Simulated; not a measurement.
# MgB2C2 (Pnnm): V_B, q = −1

Aim: the structure, spin and electronic states of V_B in MgB2C2 (Pnnm) with charge −1. The model is a cell of 80 host atoms with 1 B taken out.

Program: an electronic-structure code. Level of theory: plane-wave PAW DFT, PBEsol; relaxation and single points of a defect supercell at fixed charge in a uniform background. Results are calculated unless marked as measured.

**1. Set-up**

The cell holds 79 atoms: 16 Mg, 31 B and 32 C. Cell: a = 8.529 Å, b = 8.529 Å, c = 11.064 Å, α = 90.0°, β = 90.0°, γ = 65.6°. It derives from MgB2C2 (space group Pnnm). Nearest the centre at fractional (0.423, 0.807, 0.500): C58 at 1.57 Å, C34 at 1.59 Å, C53 at 1.59 Å, Mg44 at 2.42 Å, Mg22 at 2.44 Å, Mg42 at 2.44 Å, B48 at 2.71 Å, B28 at 2.71 Å. The cell carries charge −1.

Coordinates:

```xyz
79
Lattice="4.6170 7.1710 0.0000 -4.6170 7.1710 0.0000 0.0000 0.0000 11.0636" Properties=species:S:1:pos:R:3 pbc="T T T"
Mg   -2.3085    3.5855    1.3829
Mg    2.3085    3.5855    1.3829
Mg    0.0000    0.0000    0.0000
Mg    0.0000    7.1710    0.0000
B    -0.5350    5.2320    1.3829
B    -0.5350   12.4030    1.3829
B     0.5350    1.9390    1.3829
B     0.5350    9.1100    1.3829
B    -1.7735    8.8175    0.0000
B     2.8435    8.8175    0.0000
B    -2.8435    5.5245    0.0000
B     1.7735    5.5245    0.0000
C    -0.9958    1.5835    1.3829
C    -0.9958    8.7545    1.3829
C     0.9958    5.5875    1.3829
C     0.9958   12.7585    1.3829
C    -1.3128    5.1690    0.0000
C     3.3043    5.1690    0.0000
C    -3.3043    9.1730    0.0000
C     1.3128    9.1730    0.0000
Mg   -2.3085    3.5855    4.1488
Mg    2.3085    3.5855    4.1488
Mg    0.0000    0.0000    2.7659
Mg    0.0000    7.1710    2.7659
B    -0.5350    5.2320    4.1488
B    -0.5350   12.4030    4.1488
B     0.5350    1.9390    4.1488
B     0.5350    9.1100    4.1488
B    -1.7735    8.8175    2.7659
B     2.8435    8.8175    2.7659
B    -2.8435    5.5245    2.7659
B     1.7735    5.5245    2.7659
C    -0.9958    1.5835    4.1488
C    -0.9958    8.7545    4.1488
C     0.9958    5.5875    4.1488
C     0.9958   12.7585    4.1488
C    -1.3128    5.1690    2.7659
C     3.3043    5.1690    2.7659
C    -3.3043    9.1730    2.7659
C     1.3128    9.1730    2.7659
Mg   -2.3085    3.5855    6.9147
Mg    2.3085    3.5855    6.9147
Mg    0.0000    0.0000    5.5318
Mg    0.0000    7.1710    5.5318
B    -0.5350    5.2320    6.9147
B    -0.5350   12.4030    6.9147
B     0.5350    1.9390    6.9147
B     0.5350    9.1100    6.9147
B     2.8435    8.8175    5.5318
B    -2.8435    5.5245    5.5318
B     1.7735    5.5245    5.5318
C    -0.9958    1.5835    6.9147
C    -0.9958    8.7545    6.9147
C     0.9958    5.5875    6.9147
C     0.9958   12.7585    6.9147
C    -1.3128    5.1690    5.5318
C     3.3043    5.1690    5.5318
C    -3.3043    9.1730    5.5318
C     1.3128    9.1730    5.5318
Mg   -2.3085    3.5855    9.6806
Mg    2.3085    3.5855    9.6806
Mg    0.0000    0.0000    8.2977
Mg    0.0000    7.1710    8.2977
B    -0.5350    5.2320    9.6806
B    -0.5350   12.4030    9.6806
B     0.5350    1.9390    9.6806
B     0.5350    9.1100    9.6806
B    -1.7735    8.8175    8.2977
B     2.8435    8.8175    8.2977
B    -2.8435    5.5245    8.2977
B     1.7735    5.5245    8.2977
C    -0.9958    1.5835    9.6806
C    -0.9958    8.7545    9.6806
C     0.9958    5.5875    9.6806
C     0.9958   12.7585    9.6806
C    -1.3128    5.1690    8.2977
C     3.3043    5.1690    8.2977
C    -3.3043    9.1730    8.2977
C     1.3128    9.1730    8.2977
```

Known beforehand: the electronic dielectric constant, (10.49, 6.47, 9.37), and the static one, (15.98, 10.31, 13.23), computed on the host (DFPT, PBEsol).

The cell's shortest repeat is 8.5 Å.

The run is spin-polarised, with the moment locked to 2 μB.

**2. Relaxing the atoms, PBEsol**

Random displacements of about 0.08 Å break the site symmetry at the start, so that the relaxation can reach a distorted minimum if there is one. Forces are taken at the zone centre alone. The cell holds 1 electron more than the neutral one, with a uniform background that keeps it neutral on the whole. The moment is locked at 2 μB to get this spin state; other moments, where tried, are runs of their own.

File qm1_M2.relax/input.yaml:

```yaml
crystal:
  lattice:
    - [4.61704896, 7.1710112, 0.0]
    - [-4.61704896, 7.1710112, 0.0]
    - [0.0, 0.0, 2.76589616]
  atoms:
    - { symbol: Mg, position: [0.0, 0.5, 0.5] }
    - { symbol: Mg, position: [0.5, 0.0, 0.5] }
    - { symbol: Mg, position: [0.0, 0.0, 0.0] }
    - { symbol: Mg, position: [0.5, 0.5, 0.0] }
    - { symbol: B, position: [0.30686491, 0.42274145, 0.5] }
    - { symbol: B, position: [0.80686491, 0.92274145, 0.5] }
    - { symbol: B, position: [0.19313509, 0.07725855, 0.5] }
    - { symbol: B, position: [0.69313509, 0.57725855, 0.5] }
    - { symbol: B, position: [0.42274145, 0.80686491, 0.0] }
    - { symbol: B, position: [0.92274145, 0.30686491, 0.0] }
    - { symbol: B, position: [0.07725855, 0.69313509, 0.0] }
    - { symbol: B, position: [0.57725855, 0.19313509, 0.0] }
    - { symbol: C, position: [0.00257364, 0.21824658, 0.5] }
    - { symbol: C, position: [0.50257364, 0.71824658, 0.5] }
    - { symbol: C, position: [0.49742636, 0.28175342, 0.5] }
    - { symbol: C, position: [0.99742636, 0.78175342, 0.5] }
    - { symbol: C, position: [0.21824658, 0.50257364, 0.0] }
    - { symbol: C, position: [0.71824658, 0.00257364, 0.0] }
    - { symbol: C, position: [0.28175342, 0.99742636, 0.0] }
    - { symbol: C, position: [0.78175342, 0.49742636, 0.0] }
  supercell: [1, 1, 4]
  defects: [{ vacancy: 48 }]
total_charge: -1
basis:
  ecutwfc: 420
  xc_grid: 2
hamiltonian:
  xc: pbesol
kpoints:
  mp_grid: { grid: [1, 1, 1] }
magnetization:
  spin_polarized: true
  initial_magnetization: 2
  spin_locking: { lock_magnetization: hard }
scf:
  occupations: { method: fixed }
  max_iter: 60
output:
  forces: true
  charged_corrections:
    epsilon: [10.49, 6.47, 9.37]
    static_epsilon: [15.98, 10.31, 13.23]
relax:
  f_tol: 0.02
  max_steps: 80
  random_displacement: { amplitude: 0.08, seed: 3610 }
checkpoint:
  write: "../qm1_M2.relax.run"
  compress: false
  write_wavefunctions: true
  write_every: 100000
```

Launch:

```bash
> dft run input.yaml --threads 4 --pin off --max-ram 6594MiB --backend cpu --events-out ev --progress --plain --runs-dir out
```

Numbers of over 12 decimals in the logs are rounded to 6 here.

The program printed:

```text
[... repeated set-up lines and file paths are left out, and long positions are rounded to six places ...]
Engine: dft, aarch64-unknown-linux-gnu
Pseudopotentials: kind: paw
Pseudopotential: Mg, paw, valence charge 10, recommended cutoff 420 eV (normal), Mg.paw
Pseudopotential: B, paw, valence charge 3, recommended cutoff 420 eV (normal), B.paw
Pseudopotential: C, paw, valence charge 4, recommended cutoff 420 eV (normal), C.paw
Functional definition: PBEsol
  exchange = pbesol_x
  correlation = pbesol_c
Crystal: 79 atoms, lattice volume = 732.606 Å³
Basis set: ecut = 420 eV, 14317 PW (Γ), exchange–correlation on 120×120×150 points (8 copies of the dense FFT grid, shifted against one another)
Bands: 271, of which v1, the nominal top of the filled ones, is band 191 counted from 1 (190 counted from 0)
Symmetry: 1 space group operations
k-points: 1
Non-local potential: Mg, projectors of the file, l = 0: 3, l = 1: 2, l = 2: 1
Non-local potential: B, projectors of the file, l = 0: 2, l = 1: 2, l = 2: 1
Non-local potential: C, projectors of the file, l = 0: 2, l = 1: 2, l = 2: 1
PAW form: soft (Blöchl's): semilocal exchange-correlation on the pseudo side does not see the compensation charge
PAW frozen core: Mg, regenerated for the run's functional, and the local potential with it (the file was generated under x = pbe(κ = 0.804, μ = 0.219515), c = pbe(β = 0.066725))
PAW frozen core: B, regenerated for the run's functional, and the local potential with it (the file was generated under x = pbe(κ = 0.804, μ = 0.219515), c = pbe(β = 0.066725))
PAW frozen core: C, regenerated for the run's functional, and the local potential with it (the file was generated under x = pbe(κ = 0.804, μ = 0.219515), c = pbe(β = 0.066725))
PAW one-centre angular grid: Mg, 110 points (default); XC on 64 Gauss nodes
PAW one-centre angular grid: B, 110 points (default); XC on 64 Gauss nodes
PAW one-centre angular grid: C, 110 points (default); XC on 64 Gauss nodes
Initial density: superposition of atomic densities (chi_scale 0.1, normalization cell, long waves kept (reshape's long-wave potential 0.04 eV rms))
Starting moments: Σ|m| = 2 μB on 79 of 79 sites
Initial wavefunctions: pseudopotential atomic-orbital guess
Functional: x = pbesol(κ = 0.804, μ = 0.123457), c = pbesol(β = 0.046)
SCF iter   1: F=—  HF=-43247.081608 eV  |F-HF|=—  |Δ(HF+E_count)|=         —  Δρ=5.45e-2 (↑5.42e-2 ↓5.45e-2)  dr2=1.04e2  dr2_m=4.37e-1  M=2.000 μB ∫|m|=2.013 μB  β_m=0.30  ethr=3.10e-3  ⟨swp⟩=5.0  Hψ=1628  notcnv=0  defer=152
preconditioner: auto → Resta (q_TF=auto, 2.448 Å⁻¹)  ε∞=3.8  [insulator: Δε(μ)=0.873 eV  Ē_g=13.122 eV  n_scr=194 (ndim 8)  ℏωp=21.9 eV  f_vac=0.000  ε∞_Penn≈3.8]
spin=Collinear: Resta preconditioning applied to the charge; magnetization (m = ρ↑ − ρ↓) channel mixes plain (no charge-response kernel on spin).
SCF iter   2: F=—  HF=-43226.993633 eV  |F-HF|=—  |Δ(HF+E_count)|=    2.01e1  Δρ=3.53e-2 (↑3.50e-2 ↓3.53e-2)  dr2=4.32e1  dr2_m=2.01e-1  M=2.000 μB ∫|m|=2.018 μB  β_m=0.55  ethr=3.10e-3  ⟨swp⟩=2.0  Hψ=812  notcnv=0  defer=152
SCF iter   3: F=—  HF=-43212.077534 eV  |F-HF|=—  |Δ(HF+E_count)|=    1.49e1  Δρ=6.22e-3 (↑6.22e-3 ↓6.22e-3)  dr2=1.42e0  dr2_m=5.78e-3  M=2.000 μB ∫|m|=2.093 μB  β_m=0.64  ethr=3.10e-3  ⟨swp⟩=3.0  Hψ=665  notcnv=0  defer=155
SCF iter   4: F=—  HF=-43211.727122 eV  |F-HF|=—  |Δ(HF+E_count)|=   3.50e-1  Δρ=1.86e-3 (↑1.81e-3 ↓1.86e-3)  dr2=1.07e-1  dr2_m=4.20e-4  M=2.000 μB ∫|m|=2.137 μB  β_m=0.82  ethr=3.72e-4  ⟨swp⟩=2.0  Hψ=807  notcnv=0  defer=155
SCF iter   5: F=—  HF=-43211.736322 eV  |F-HF|=—  |Δ(HF+E_count)|=   9.20e-3  Δρ=9.67e-4 (↑9.67e-4 ↓6.97e-4)  dr2=4.67e-2  dr2_m=3.14e-4  M=2.000 μB ∫|m|=2.155 μB  β_m=0.70  ethr=2.80e-5  ⟨swp⟩=2.5  Hψ=649  notcnv=0  defer=156
SCF iter   6: F=—  HF=-43211.731129 eV  |F-HF|=—  |Δ(HF+E_count)|=   5.19e-3  Δρ=3.20e-4 (↑3.20e-4 ↓2.87e-4)  dr2=4.73e-3  dr2_m=3.18e-5  M=2.000 μB ∫|m|=2.157 μB  β_m=0.73  ethr=1.22e-5  ⟨swp⟩=2.5  Hψ=617  notcnv=0  defer=156
SCF iter   7: F=—  HF=-43211.731511 eV  |F-HF|=—  |Δ(HF+E_count)|=   3.82e-4  Δρ=1.24e-4 (↑1.16e-4 ↓1.24e-4)  dr2=5.10e-4  dr2_m=1.32e-6  M=2.000 μB ∫|m|=2.158 μB  β_m=0.80  ethr=1.24e-6  ⟨swp⟩=2.0  Hψ=641  notcnv=0  defer=156
SCF iter   8: F=—  HF=-43211.731709 eV  |F-HF|=—  |Δ(HF+E_count)|=   1.98e-4  Δρ=6.99e-5 (↑6.99e-5 ↓5.71e-5)  dr2=1.87e-4  dr2_m=2.19e-6  M=2.000 μB ∫|m|=2.158 μB  β_m=0.70  ethr=1.33e-7  ⟨swp⟩=2.0  Hψ=619  notcnv=0  defer=156
SCF iter   9: F=—  HF=-43211.731686 eV  |F-HF|=—  |Δ(HF+E_count)|=   2.27e-5  Δρ=1.62e-5 (↑1.62e-5 ↓1.57e-5)  dr2=8.50e-6  dr2_m=1.99e-7  M=2.000 μB ∫|m|=2.158 μB  β_m=0.74  ethr=2.62e-9  ⟨swp⟩=3.0  Hψ=1528  notcnv=0
SCF iter  10: F=-43211.731687 eV  HF=-43211.731687 eV  |F-HF|=1.38e-7  |Δ(HF+E_count)|=   6.47e-7  Δρ=5.22e-6 (↑5.22e-6 ↓5.04e-6)  dr2=6.99e-7  dr2_m=2.49e-8  M=2.000 μB ∫|m|=2.158 μB  ethr=2.23e-9  ⟨swp⟩=3.0  Hψ=1224  notcnv=0
SCF 1 converged in 10 iterations: F = -43211.731687 eV  dr2 = 6.99e-7
  greatest PAW one-centre occupation: 1.000 electrons in one spin orbital (limit 2), on the Mg atom at site 60 (counted from 0), in its partial waves of l = 0
relax step   1: F+E_penalty+E_count = -43211.73168721 eV  Δ(F+E_penalty+E_count) = +0.000e0 eV  max|allowed force component| = 4.526e0 eV/Å  Δτ_max = 0.0000 Å  (10 SCF iters, dr2 threshold 1.00e-5 eV, accepted)
[... the SCF cycles and remarks between the steps are left out from here to the last step ...]
relax step   2: F+E_penalty+E_count = -43216.98961440 eV  Δ(F+E_penalty+E_count) = -5.258e0 eV  max|allowed force component| = 2.197e0 eV/Å  Δτ_max = 0.1238 Å  (7 SCF iters, dr2 threshold 1.00e-4 eV, accepted)
relax step   3: F+E_penalty+E_count = -43218.65912273 eV  Δ(F+E_penalty+E_count) = -1.670e0 eV  max|allowed force component| = 4.373e-1 eV/Å  Δτ_max = 0.2000 Å  (6 SCF iters, dr2 threshold 1.00e-4 eV, accepted)
relax step   4: F+E_penalty+E_count = -43218.71080379 eV  Δ(F+E_penalty+E_count) = -5.168e-2 eV  max|allowed force component| = 1.348e-1 eV/Å  Δτ_max = 0.0907 Å  (6 SCF iters, dr2 threshold 1.20e-5 eV, accepted)
relax step   5: F+E_penalty+E_count = -43218.72239692 eV  Δ(F+E_penalty+E_count) = -1.159e-2 eV  max|allowed force component| = 7.250e-2 eV/Å  Δτ_max = 0.0793 Å  (6 SCF iters, dr2 threshold 1.14e-6 eV, accepted)
relax step   6: F+E_penalty+E_count = -43218.72512825 eV  Δ(F+E_penalty+E_count) = -2.731e-3 eV  max|allowed force component| = 5.694e-2 eV/Å  Δτ_max = 0.0750 Å  (6 SCF iters, dr2 threshold 5.00e-7 eV, accepted)
relax step   7: F+E_penalty+E_count = -43218.72622882 eV  Δ(F+E_penalty+E_count) = -1.101e-3 eV  max|allowed force component| = 2.701e-2 eV/Å  Δτ_max = 0.0330 Å  (6 SCF iters, dr2 threshold 9.37e-7 eV, accepted)
relax step   8: F+E_penalty+E_count = -43218.72679926 eV  Δ(F+E_penalty+E_count) = -5.704e-4 eV  max|allowed force component| = 1.116e-2 eV/Å  Δτ_max = 0.0428 Å  (7 SCF iters, accepted)
relax step   9: F+E_penalty+E_count = -43218.73394763 eV  Δ(F+E_penalty+E_count) = -7.148e-3 eV  max|allowed force component| = 7.457e-2 eV/Å  Δτ_max = 0.1955 Å  (8 SCF iters, accepted)
relax step  10: F+E_penalty+E_count = -43218.76330875 eV  Δ(F+E_penalty+E_count) = -2.936e-2 eV  max|allowed force component| = 1.885e-1 eV/Å  Δτ_max = 0.1950 Å  (7 SCF iters, dr2 threshold 9.50e-7 eV, accepted)
relax step  11: F+E_penalty+E_count = -43218.82020656 eV  Δ(F+E_penalty+E_count) = -5.690e-2 eV  max|allowed force component| = 2.759e-1 eV/Å  Δτ_max = 0.1949 Å  (5 SCF iters, dr2 threshold 3.55e-5 eV, accepted)
relax step  12: F+E_penalty+E_count = -43218.89873207 eV  Δ(F+E_penalty+E_count) = -7.853e-2 eV  max|allowed force component| = 3.550e-1 eV/Å  Δτ_max = 0.1947 Å  (5 SCF iters, dr2 threshold 7.61e-5 eV, accepted)
relax step  13: F+E_penalty+E_count = -43218.97999560 eV  Δ(F+E_penalty+E_count) = -8.126e-2 eV  max|allowed force component| = 4.131e-1 eV/Å  Δτ_max = 0.1944 Å  (5 SCF iters, dr2 threshold 1.00e-4 eV, accepted)
relax step  14: F+E_penalty+E_count = -43219.02320147 eV  Δ(F+E_penalty+E_count) = -4.321e-2 eV  max|allowed force component| = 4.087e-1 eV/Å  Δτ_max = 0.1947 Å  (5 SCF iters, dr2 threshold 1.00e-4 eV, accepted)
relax step  15: F+E_penalty+E_count = -43219.03869844 eV  Δ(F+E_penalty+E_count) = -1.550e-2 eV  max|allowed force component| = 1.166e-1 eV/Å  Δτ_max = 0.0379 Å  (5 SCF iters, dr2 threshold 1.00e-4 eV, accepted)
relax step  16: F+E_penalty+E_count = -43219.04250538 eV  Δ(F+E_penalty+E_count) = -3.807e-3 eV  max|allowed force component| = 1.757e-2 eV/Å  Δτ_max = 0.0147 Å  (6 SCF iters, dr2 threshold 1.11e-6 eV, accepted)
iter 1 solved again at ethr=3.06e-11 eV; its pass at ethr=3.10e-3 eV (dr2=1.17e-7 eV) is discarded
SCF iter   1: F=—  HF=-43219.042505 eV  |F-HF|=—  |Δ(HF+E_count)|=         —  Δρ=1.75e-6 (↑1.61e-6 ↓1.75e-6)  dr2=1.17e-7  dr2_m=1.21e-9  M=2.000 μB ∫|m|=2.163 μB  β_m=0.30  ethr=3.06e-11  ⟨swp⟩=1.0  Hψ=1232  notcnv=0  defer=150
SCF iter   2: F=-43219.042505 eV  HF=-43219.042505 eV  |F-HF|=4.29e-9  |Δ(HF+E_count)|=  6.11e-10  Δρ=1.22e-6 (↑1.17e-6 ↓1.22e-6)  dr2=5.20e-8  dr2_m=6.55e-10  M=2.000 μB ∫|m|=2.163 μB  ethr=2.62e-11  ⟨swp⟩=2.0  Hψ=1074  notcnv=0
SCF 17 converged in 2 iterations: F = -43219.042505 eV  dr2 = 5.20e-8
relax step  17: F+E_penalty+E_count = -43219.04250541 eV  Δ(F+E_penalty+E_count) = -3.103e-8 eV  max|allowed force component| = 1.756e-2 eV/Å  Δτ_max = 0.0000 Å  (2 SCF iters, accepted)
NSCF: frozen V_eff on 1 k-points
the band table was solved once a step of the walk had ended and its energy, with any forces and stress, was formed, with the checks that follow a solve (2550 applications of the Hamiltonian). They found nothing against the state; [...]
SCF converged after 2 iterations
Magnetization: 2.0000 μB (192.0000 up, 190.0000 down)
Absolute magnetization: 2.1666 μB (∫|ρ↑−ρ↓|, with the PAW one-centre terms)
Spin contamination: 0.0076 ħ² per cell (⟨S²⟩ above its minimum at these occupations)
Per-site moments (μB) at R_I (Å): [(0.00147193, 0.942629), (0.00045576, 0.943327), (0.00175426, 0.945880), [... 76 left out ...]
Free energy (F): -43219.042505 eV
Harris-Foulkes:  -43219.042505 eV  (|F-HF|=4.29e-9)
Internal energy: -43219.042505 eV  (E = F + TS)
E sigma→0 (E₀):  -43219.042505 eV
Fermi energy:    8.374128 (↑ 8.374128, ↓ 7.648086) eV
--- Per-component energies (eV) ---
  E_band       = -4905.860203
  E_kinetic    = 5664.439600
  E_local      = -30322.287306  (includes V_loc(G=0)·N_el)
  E_nonlocal   = 2764.473186
  E_hartree    = 10707.491274
  E_xc         = -3014.129149
  E_vxc        = -3723.755218  (∫ρ·V_xc dr)
  E_paw        = -9877.958951  (= ΣΔE_a)
  E_vpaw       = -703.713384  (= ΣTr[D̂ρ^β])
  E_aug_tail   = 0.000150  (compensation charges beyond the density's cutoff)
  E_ewald      = -19143.144361
  E_core_change = 2.073051  (= ΣΔE_core)
  E_smearing   = -0.000000  (= −TS)
  E_closure    = -0.000000  (closes the sum)
  E_deformation_potential = -16.415955  (in the stress; not in F)
  Σ components = -43219.042505   (vs F -43219.042505, Δ=0.00e0)
--- Forces (eV/Å), atoms counted from 1 ---
  atom   1  Mg     0.00064220    -0.00028550    -0.00153147
  atom   2  Mg    -0.00048696     0.00052046     0.00062559
  [... 19 atoms left out ...]
  atom  22  Mg     0.00035963    -0.00247278    -0.00836730
  [... 4 atoms left out ...]
  atom  27  B      0.00062564    -0.00021394     0.00878086
  atom  28  B     -0.00872254    -0.00389466     0.00013930
  [... 5 atoms left out ...]
  atom  34  C      0.00531239     0.00377727     0.00700875
  [... 7 atoms left out ...]
  atom  42  Mg     0.00188992    -0.00113318     0.01194915
  [... 1 atom left out ...]
  atom  44  Mg     0.00184078     0.00611607     0.00084321
  [... 2 atoms left out ...]
  atom  47  B      0.00348774    -0.00156140    -0.00901557
  atom  48  B     -0.00741787    -0.00387569    -0.00070511
  [... 4 atoms left out ...]
  atom  53  C      0.00257451     0.00362099    -0.00692271
  [... 4 atoms left out ...]
  atom  58  C     -0.01186101     0.01395204    -0.00025604
  [... 21 atoms left out ...]
  max |Σ_I F_I| component: 8.93e-5 eV/Å
--- Charged-cell corrections in eV (Makov–Payne, q = -1.000 e, ε = [15.980, 10.310, 13.230]) ---
  F (periodic)     = -43219.042505  (uncorrected; the corrections below are reported, never added to it)
  E_corr1          = +0.170678  (monopole, q²α_M/2ε̄L, of the cell on which ε is isotropic)
  F Makov-Payne    = -43218.871827  (F + E_corr1; no measured alignment; for a localised charge, not one spread in a band: unchecked)
  no potential alignment in this run, which stands beside a crystal: run the host's input off dft write-host-input, and read the two finished runs by dft place-levels (neither reads a slab, a wire or a sheet, whose cell leaves a vacuum)
--- Band table (eV) ---
  k-point 0 ↑: bands = ["-66.9922", "-66.9884", "-66.9845", "-66.9782", [... 263 left out ...] "17.1650", "17.2857", "17.2972", "17.4400"]
  k-point 0 ↓: bands = ["-66.9915", "-66.9877", "-66.9849", "-66.9779", [... 263 left out ...] "17.2055", "17.3084", "17.3282", "17.4627"]
--- Relaxed structure (17 steps of the walk, 17 accepted, 0 SCFs on fresh bases) ---
  F+E_penalty+E_count = -43219.04250541 eV   max|allowed force component| = 1.756e-2 eV/Å
  atoms:
    - { symbol: Mg, position: [0.005645, 0.497714, 0.124908] }
    - { symbol: Mg, position: [0.498996, -0.001783, 0.125463] }
    [... 19 atoms left out ...]
    - { symbol: Mg, position: [0.502298, -0.020058, 0.379268] }
    [... 4 atoms left out ...]
    - { symbol: B, position: [0.196000, 0.073460, 0.374757] }
    - { symbol: B, position: [0.703042, 0.576807, 0.376627] }
    [... 5 atoms left out ...]
    - { symbol: C, position: [0.519777, 0.706541, 0.358903] }
    [... 7 atoms left out ...]
    - { symbol: Mg, position: [0.502253, -0.020024, 0.620680] }
    [... 1 atom left out ...]
    - { symbol: Mg, position: [0.348812, 0.717118, 0.499949] }
    [... 2 atoms left out ...]
    - { symbol: B, position: [0.195991, 0.073476, 0.625172] }
    - { symbol: B, position: [0.703038, 0.576803, 0.623297] }
    [... 4 atoms left out ...]
    - { symbol: C, position: [0.519780, 0.706530, 0.641010] }
    [... 4 atoms left out ...]
    - { symbol: C, position: [0.279993, 1.010977, 0.499965] }
    [... 21 atoms left out ...]
```

The job ended after 1.7 min (4 threads of Arm Neoverse V2, shared host; peak memory 1.4 GiB).

Step by step:

```tsv
step	energy less that of the first step (eV)	largest force component (eV/Å)
1	0.0000	4.5261
2	-5.2579	2.1968
3	-6.9274	0.4373
4	-6.9791	0.1348
5	-6.9907	0.0725
6	-6.9934	0.0569
7	-6.9945	0.0270
8	-6.9951	0.0112
9	-7.0023	0.0746
10	-7.0316	0.1885
11	-7.0885	0.2759
12	-7.1670	0.3550
13	-7.2483	0.4131
14	-7.2915	0.4087
15	-7.3070	0.1166
16	-7.3108	0.0176
17	-7.3108	0.0176
```

The atoms that moved most (Å, from the sites as typed, ahead of the random displacement, the mean shift of all atoms taken out):

```tsv
atom	dx	dy	dz	length
Mg44	-1.704	0.467	-0.001	1.767
C34	0.130	0.034	-0.178	0.223
C53	0.130	0.034	0.177	0.222
Mg24	0.168	0.005	0.118	0.205
Mg63	0.167	0.006	-0.118	0.205
Mg22	0.100	-0.133	0.047	0.173
Mg42	0.099	-0.133	-0.048	0.173
Mg43	-0.166	-0.039	0.000	0.170
```

The largest force component ends at 0.0176 eV/Å, within the tolerance of 0.02 eV/Å. The energy fell by 7.31 eV, counted from the randomly displaced start.

The atoms nearest to the centre after the run:

```tsv
atom	distance (Å)
Mg44	1.176
C58	1.661
C53	1.807
C34	1.808
Mg42	2.292
Mg22	2.292
B47	2.681
B27	2.681
```

(Continued in part 2 of 3.)

[Logs are printed without paths, hosts, clocks, repeated set-up lines and the standing remarks that a program may print on its own settings, such as how far it seeks lower states.]

[Hosts, paths, dates, database ids (printed as entryN), source tags and the programs' standing remarks are cut or masked in the printed files.]

[A defect's name tells the site on which it was built; relaxed atoms can leave that site.]

[For some hosts the program warned that the k-mesh of the response run may be too coarse for force constants and the static dielectric constant; such warnings are not shown here.]
